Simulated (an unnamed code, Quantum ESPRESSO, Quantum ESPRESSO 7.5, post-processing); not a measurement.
# Charging Na(110), 5 layers

Wanted: the capacitance of Na(110), 5 layers by the effective screening medium.

Program: Quantum ESPRESSO 7.5. Level of theory: plane-wave DFT, PBE, GBRV ultrasoft pseudopotentials (geometry by the unnamed code with PAW datasets; geometry under PBE). Results are calculated unless marked as measured.

**Measured values to reproduce.**

“Anisotropic work function of elemental crystals” (2019, arxiv:1902.07811) quotes from earlier work for Na (polycrystalline sample, no single face): work function, loosely compared (polycrystalline sample, no single face) 2.75 eV.

Most raw output is cut from this account.

## (1) The starting structure

The cell holds 5 atoms: 5 Na. Cell: a = 3.663 Å, b = 3.663 Å, c = 26.964 Å, α = 90.0°, β = 90.0°, γ = 70.5°. It derives from Na. Vacuum lies along c.

Coordinates:

```cif
data_structure
_symmetry_space_group_name_H-M 'P 1'
_symmetry_Int_Tables_number 1
_cell_length_a 3.6633
_cell_length_b 3.6633
_cell_length_c 26.9642
_cell_angle_alpha 90.000
_cell_angle_beta 90.000
_cell_angle_gamma 70.529
_cell_volume 341.16
loop_
_atom_site_label
_atom_site_type_symbol
_atom_site_fract_x
_atom_site_fract_y
_atom_site_fract_z
_atom_site_occupancy
Na1 Na 0.00000 0.00000 0.27815 1
Na2 Na 0.50000 0.50000 0.38907 1
Na3 Na 0.00000 0.00000 0.50000 1
Na4 Na 0.50000 0.50000 0.61093 1
Na5 Na 0.00000 0.00000 0.72185 1
```

## (2) Relaxation with the unnamed code

The geometry comes first, from a plane-wave PAW code, so that the later runs on this slab share one structure.

input.yaml reads:

```yaml
crystal:
  lattice:
    - [2.9910616844, -2.115, 0.0]
    - [2.9910616844, 2.115, 0.0]
    - [0.0, 0.0, 26.9642467377]
  atoms:
    - { symbol: Na, position: [0.0, 0.0, 0.2781460974] }
    - { symbol: Na, position: [0.5, 0.5, 0.3890730487] }
    - { symbol: Na, position: [0.0, 0.0, 0.5] }
    - { symbol: Na, position: [0.5, 0.5, 0.6109269513] }
    - { symbol: Na, position: [0.0, 0.0, 0.7218539026] }
kpoints:
  mp_grid: { grid: [8, 8, 1] }
hamiltonian:
  xc: pbe
scf:
  occupations: { method: fermi_dirac, width: 0.1 }
  convergence: { dr2_threshold: 1.0e-08 }
efield:
  axis: 3
  dipole_correction: true
  ramp_position: 0.97
  ramp_width: 0.04
relax:
  f_tol: 0.01
  constraints: [{ sites: [0, 1, 2] }]
output:
  write_potential: true
  write_density: true
  volumetric_format: npy
```

Command:

```
$ dft run input.yaml --threads 4 --pin off --max-ram 8192MiB --backend cpu --events-out ev --progress --plain --runs-dir out
```

Elapsed: 9.1 s, on 4 threads of Intel Xeon Platinum 8375C at 2.90GHz (Ice Lake), shared host; peak memory 0.66 GiB.

Relaxation path:

```csv
step,energy less that of the first step (eV),largest force component (eV/Å)
1,0.0000,0.0248
2,-0.0005,0.0209
3,-0.0014,0.0049
4,-0.0015,0.0035
```

Forces are held to the 4 operations that the run works with; a distortion that breaks them can't arise in this run.

The atoms that moved most (Å):

```csv
atom,dx,dy,dz,length
Na5,0.000,0.000,-0.136,0.136
Na4,0.000,0.000,-0.064,0.064
```

The relaxed structure:

```xyz
5
Lattice="2.9911 -2.1150 0.0000 2.9911 2.1150 0.0000 0.0000 0.0000 26.9642" Properties=species:S:1:pos:R:3
Na    0.0000    0.0000    7.5000
Na    2.9911    0.0000   10.4911
Na    0.0000    0.0000   13.4821
Na    2.9911    0.0000   16.4095
Na    0.0000    0.0000   19.3282
```

 Held were the atoms numbered 1, 2 and 3; the forces quoted are those on the free ones.

Read from the output:

| Quantity | Value |
| --- | --- |
| free energy | -7431.7838 eV |
| energy at zero smearing | -7431.7397 eV |
| smearing term TS | 0.08813 eV |
| Fermi energy | -0.2748 eV |
| symmetry operations | 4 |
| work function of the upper face | 2.838 eV |
| work function of the lower face | 2.849 eV |
| dipole along the normal | 7.19e-4 e·Å |

## (3) Self-consistent run: charge -0.038 e

ESM with bc3 puts vacuum below and a metal electrode at the cell's upper end, z = c/2, which holds the counter charge and sets the zero of potential. tot_charge counts missing electrons, so a negative value adds electrons. The energies and forces that the log prints for charged cells are not used here.

Level of this step: plane-wave DFT, PBE, GBRV ultrasoft pseudopotentials (Quantum ESPRESSO 7.5).

q0.in reads:

```
&control
  prefix = 'q0'
  outdir = './out'
  pseudo_dir = './pseudo'
  calculation = 'scf'
  tprnfor = .true.
/
&system
  ibrav = 0
  nat = 5
  ntyp = 1
  ecutwfc = 40
  ecutrho = 200
  occupations = 'smearing'
  smearing = 'mv'
  degauss = 0.02
  assume_isolated = 'esm'
  esm_bc = 'bc3'
  tot_charge = -0.038
/
&electrons
  conv_thr = 1e-08
  mixing_beta = 0.4
  electron_maxstep = 120
  mixing_mode = 'local-TF'
/
ATOMIC_SPECIES
  Na  22.9898  na_pbe_v1.5.uspp.F.UPF
CELL_PARAMETERS angstrom
  2.99106168440000 -2.11500000000000 0.00000000000000
  2.99106168440000 2.11500000000000 0.00000000000000
  0.00000000000000 0.00000000000000 26.96424673770000
ATOMIC_POSITIONS crystal
  Na  0.000000000000 0.000000000000 -0.163702037060
  Na  0.500000000000 0.500000000000 -0.052775085760
  Na  0.000000000000 0.000000000000 0.058151865540
  Na  0.500000000000 0.500000000000 0.166716836391
  Na  0.000000000000 0.000000000000 0.274960476028
K_POINTS automatic
  8 8 1 0 0 0
```

Command:

```
$ OMP_NUM_THREADS=1 mpirun -n 4 pw.x -nk 4 -in q0.in > q0.out
```

Numbers from this step:

| Quantity | Value |
| --- | --- |
| Fermi energy | -0.9349 eV |
| slope of the potential below | -0.003497 eV/Å |
| vacuum line at the lower end of the cell, over the Fermi level | 2.861 eV |
| slope of the potential above | -0.5368 eV/Å |
| vacuum line at the upper end of the cell, over the Fermi level | 0.9374 eV |

The potential energy, planar mean oscillates, so the rows of the table below give means over windows of 2.92 Å about each position, cut where the curve ends. Its maxima inside the range that stand out by 2 % of the span (Å: eV): -4.4: 23.5, -2.9: 1.83, -1.5: 23.5, 0.1: 1.85, 1.6: 23.7, 3.0: 1.77, 4.5: 23.7, 6.0: 1.72, 7.4: 23.6, 9.9: 2.51. Its minima: -5.2: 0.233, -3.6: 0.607, -2.2: 0.534, -0.7: 0.591, 0.8: 0.538, 2.4: 0.527, 3.7: 0.519, 5.3: 0.462, 6.6: 0.519, 8.2: 0.242.

Electrostatic potential energy of an electron; zero at the Fermi level. Potential energy, planar mean against z; means over each step:

```csv
z (Å),"potential energy, planar mean (eV)"
-12.02,2.86
-9.10,2.84
-6.18,2.86
-3.26,6.98
-0.34,7.10
2.58,7.31
5.50,7.32
8.42,7.27
11.34,2.01
```

The run needed 26 iterations to bring the estimated error under 1e-08 Ry.

Inside the slab this potential holds the local part of the pseudopotentials, which can be repulsive at the nuclei; only its value in the vacuum has a meaning of its own.

Gauss's law asks for a slope of 180.95 q/A = -0.543 eV/Å in the gap; the run gives -0.537.

## (4) Ground state: charge -0.019 e

The charge is stepped; where the run before has converged, its density is the start.

q1.in is the input of step 3 with these lines changed:

```diff
@@ -1,3 +1,3 @@
 &control
-  prefix = 'q0'
+  prefix = 'q1'
   outdir = './out'
@@ -18,3 +18,3 @@
   esm_bc = 'bc3'
-  tot_charge = -0.038
+  tot_charge = -0.019
 /
@@ -25,2 +25,3 @@
   mixing_mode = 'local-TF'
+  startingpot = 'file'
 /
```

Command:

```
$ cp -r out/q0.save out/q1.save
$ OMP_NUM_THREADS=1 mpirun -n 4 pw.x -nk 4 -in q1.in > q1.out
```

Read from the output:

| Item | Value |
| --- | --- |
| Fermi energy | -1.824 eV |
| vacuum line at the lower end of the cell, over the Fermi level | 2.834 eV |
| slope of the potential above | -0.2688 eV/Å |
| vacuum line at the upper end of the cell, over the Fermi level | 1.825 eV |

The electrode's potential over the Fermi level goes from 0.937 to 1.825 eV, the far face's from 2.861 to 2.834 eV.

## (5) Ground state

q2.in is the input of step 4 with these lines changed:

```diff
@@ -1,3 +1,3 @@
 &control
-  prefix = 'q1'
+  prefix = 'q2'
   outdir = './out'
@@ -18,3 +18,3 @@
   esm_bc = 'bc3'
-  tot_charge = -0.019
+  tot_charge = 0.0
 /
```

Command:

```
$ cp -r out/q1.save out/q2.save
$ OMP_NUM_THREADS=1 mpirun -n 4 pw.x -nk 4 -in q2.in > q2.out
```

Numbers from this step:

```
Fermi energy                                                   : -2.809 eV
vacuum line at the lower end of the cell, over the Fermi level : 2.831 eV
slope of the potential above                                   : 0.001073 eV/Å
vacuum line at the upper end of the cell, over the Fermi level : 2.809 eV
```

The run needed 18 iterations to bring the estimated error under 1e-08 Ry.

The electrode's potential over the Fermi level goes from 1.825 to 2.809 eV, the far face's from 2.834 to 2.831 eV.

## (6) Self-consistent run: charge 0.019 e

q3.in is the input of step 5 with these lines changed:

```diff
@@ -1,3 +1,3 @@
 &control
-  prefix = 'q2'
+  prefix = 'q3'
   outdir = './out'
@@ -18,3 +18,3 @@
   esm_bc = 'bc3'
-  tot_charge = 0.0
+  tot_charge = 0.019
 /
```

Command:

```
$ cp -r out/q2.save out/q3.save
$ OMP_NUM_THREADS=1 mpirun -n 4 pw.x -nk 4 -in q3.in > q3.out
```

Read from the output:

* Fermi energy: -3.864 eV
* vacuum line at the lower end of the cell, over the Fermi level: 2.819 eV
* slope of the potential above: 0.2718 eV/Å
* vacuum line at the upper end of the cell, over the Fermi level: 3.864 eV

The electrode's potential over the Fermi level goes from 2.809 to 3.864 eV, the far face's from 2.831 to 2.819 eV.

## (7) SCF with pw.x: charge 0.038 e

q4.in is the input of step 6 with these lines changed:

```diff
@@ -1,3 +1,3 @@
 &control
-  prefix = 'q3'
+  prefix = 'q4'
   outdir = './out'
@@ -18,3 +18,3 @@
   esm_bc = 'bc3'
-  tot_charge = 0.019
+  tot_charge = 0.038
 /
```

Command:

```
$ cp -r out/q3.save out/q4.save
$ OMP_NUM_THREADS=1 mpirun -n 4 pw.x -nk 4 -in q4.in > q4.out
```

This step gave:

```
Fermi energy                                                   : -4.973 eV
vacuum line at the lower end of the cell, over the Fermi level : 2.805 eV
slope of the potential above                                   : 0.5428 eV/Å
vacuum line at the upper end of the cell, over the Fermi level : 4.972 eV
```

The electrode's potential over the Fermi level goes from 3.864 to 4.972 eV, the far face's from 2.819 to 2.805 eV.

## (8) Self-consistent run: charge 0.0759 e

q5.in is the input of step 7 with these lines changed:

```diff
@@ -1,3 +1,3 @@
 &control
-  prefix = 'q4'
+  prefix = 'q5'
   outdir = './out'
@@ -18,3 +18,3 @@
   esm_bc = 'bc3'
-  tot_charge = 0.038
+  tot_charge = 0.0759
 /
```

Command:

```
$ cp -r out/q4.save out/q5.save
$ OMP_NUM_THREADS=1 mpirun -n 4 pw.x -nk 4 -in q5.in > q5.out
```

Read from the output:

| Item | Value |
| --- | --- |
| Fermi energy | -7.315 eV |
| vacuum line at the lower end of the cell, over the Fermi level | 2.800 eV |
| slope of the potential above | 1.084 eV/Å |
| vacuum line at the upper end of the cell, over the Fermi level | 7.313 eV |

The electrode's potential over the Fermi level goes from 4.972 to 7.313 eV, the far face's from 2.805 to 2.800 eV.

Gauss's law asks for a slope of 180.95 q/A = 1.086 eV/Å in the gap; the run gives 1.084.

Each curve counts from the Fermi level of its own run.

The potential energy (potential at -0.038 e) oscillates, so the rows of the table below give means over windows of 2.92 Å about each position, cut where the curve ends. Its maxima inside the range that stand out by 2 % of the span (Å: eV): -4.4: 23.5, -2.9: 1.83, -1.5: 23.5, 0.1: 1.85, 1.6: 23.7, 3.0: 1.77, 4.5: 23.7, 6.0: 1.72, 7.4: 23.6, 9.9: 2.51. Its minima: -5.2: 0.233, -3.6: 0.607, -2.2: 0.534, -0.7: 0.591, 0.8: 0.538, 2.4: 0.527, 3.7: 0.519, 5.3: 0.462, 6.6: 0.519, 8.2: 0.242.

The runs together. Potential energy against z; means over each step:

```csv
z (Å),potential at -0.038 e (eV),potential at -0.019 e (eV),potential at 0 e (eV),potential at 0.019 e (eV),potential at 0.038 e (eV),potential at 0.0759 e (eV)
-12.02,2.86,2.83,2.83,2.82,2.81,2.80
-9.10,2.84,2.82,2.82,2.81,2.80,2.79
-6.18,2.86,2.84,2.85,2.84,2.83,2.83
-3.26,6.98,6.97,6.98,6.97,6.97,6.97
-0.34,7.10,7.09,7.10,7.09,7.09,7.10
2.58,7.31,7.31,7.31,7.31,7.31,7.32
5.50,7.32,7.31,7.32,7.32,7.32,7.32
8.42,7.27,7.26,7.25,7.25,7.26,7.31
11.34,2.01,2.35,2.78,3.26,3.79,4.98
```

## (9) Potential against charge, and the capacitance

This step gave:

```
mean capacitance (straight-line fit) : 2.249 μF/cm²
effective gap ε₀/C                   : 3.938 Å
```

Electrode's potential less the Fermi level against charge of the slab:

```csv
charge of the slab (1e13 e/cm²),electrode's potential less the Fermi level (eV)
-3.00,0.937
-1.50,1.82
0.00,2.81
1.50,3.86
3.00,4.97
6.00,7.31
```

Table of differential capacitance by charge of the slab:

```csv
charge of the slab (1e13 e/cm²),differential capacitance (μF/cm²)
-2.25,2.71
-0.75,2.44
0.75,2.28
2.25,2.17
4.50,2.05
```

## (10) Ground state: constant Fermi level -5.0 eV

GC-SCF turns the question round: the Fermi level is set (gcscf_mu, against the electrode) and the charge is found.

mu0.in is the input of step 8 with these lines changed:

```diff
@@ -1,3 +1,3 @@
 &control
-  prefix = 'q5'
+  prefix = 'mu0'
   outdir = './out'
@@ -18,10 +18,14 @@
   esm_bc = 'bc3'
-  tot_charge = 0.0759
+  lgcscf = .true.
+  gcscf_mu = -5.0
+  gcscf_conv_thr = 0.001
 /
 &electrons
-  conv_thr = 1e-08
-  mixing_beta = 0.4
-  electron_maxstep = 120
-  mixing_mode = 'local-TF'
-  startingpot = 'file'
+  conv_thr = 1e-09
+  mixing_beta = 0.2
+  electron_maxstep = 160
+  mixing_mode = 'TF'
+  diagonalization = 'rmm-davidson'
+  diago_rmm_conv = .false.
+  diago_full_acc = .true.
 /
```

Command:

```
$ OMP_NUM_THREADS=1 mpirun -n 4 pw.x -nk 4 -in mu0.in > mu0.out
```

This step gave:

```
Fermi energy                                                   : -5.000 eV
charge found by GC-SCF                                         : 0.03843 e
vacuum line at the lower end of the cell, over the Fermi level : 2.805 eV
slope of the potential above                                   : 0.5489 eV/Å
vacuum line at the upper end of the cell, over the Fermi level : 4.999 eV
```

The potential energy, planar mean oscillates, so the rows of the table below give means over windows of 2.92 Å about each position, cut where the curve ends. Its maxima inside the range that stand out by 2 % of the span (Å: eV): -4.4: 23.5, -2.9: 1.82, -1.5: 23.5, 0.1: 1.85, 1.6: 23.7, 3.0: 1.78, 4.5: 23.6, 6.0: 1.75, 7.4: 23.5. Its minima: -5.2: 0.219, -3.6: 0.597, -2.2: 0.513, -0.7: 0.590, 0.8: 0.525, 2.4: 0.528, 3.7: 0.518, 5.3: 0.451, 6.6: 0.548, 8.2: 0.103.

Electrostatic potential energy of an electron; zero at the Fermi level. Table of potential energy, planar mean by z; means over each step:

```csv
z (Å),"potential energy, planar mean (eV)"
-12.02,2.81
-9.10,2.80
-6.18,2.83
-3.26,6.97
-0.34,7.09
2.58,7.31
5.50,7.32
8.42,7.26
11.34,3.81
```

Gauss's law asks for a slope of 180.95 q/A = 0.550 eV/Å in the gap; the run gives 0.549.

## (11) Self-consistent run: constant Fermi level -4.0 eV

mu1.in is the input of step 10 with these lines changed:

```diff
@@ -1,3 +1,3 @@
 &control
-  prefix = 'mu0'
+  prefix = 'mu1'
   outdir = './out'
@@ -19,3 +19,3 @@
   lgcscf = .true.
-  gcscf_mu = -5.0
+  gcscf_mu = -4.0
   gcscf_conv_thr = 0.001
```

Command:

```
$ OMP_NUM_THREADS=1 mpirun -n 4 pw.x -nk 4 -in mu1.in > mu1.out
```

Read from the output:

| Item | Value |
| --- | --- |
| Fermi energy | -4.000 eV |
| charge found by GC-SCF | 0.02138 e |
| vacuum line at the lower end of the cell, over the Fermi level | 2.815 eV |
| slope of the potential above | 0.3057 eV/Å |
| vacuum line at the upper end of the cell, over the Fermi level | 3.999 eV |

Gauss's law asks for a slope of 180.95 q/A = 0.306 eV/Å in the gap; the run gives 0.306.

(Part 1 of 2 ends here.)

[Logs are printed without paths, hosts, clocks, repeated set-up lines and the standing remarks that a program may print on its own settings, such as how far it seeks lower states.]

[Hosts, paths, dates, database ids (printed as entryN), source tags and the programs' standing remarks are cut or masked in the printed files.]

[Maps of the electrostatic potential energy from the unnamed code leave out the sawtooth potential of an applied field or a dipole correction, so their vacuum need not be flat; planar profiles and work functions include it.]
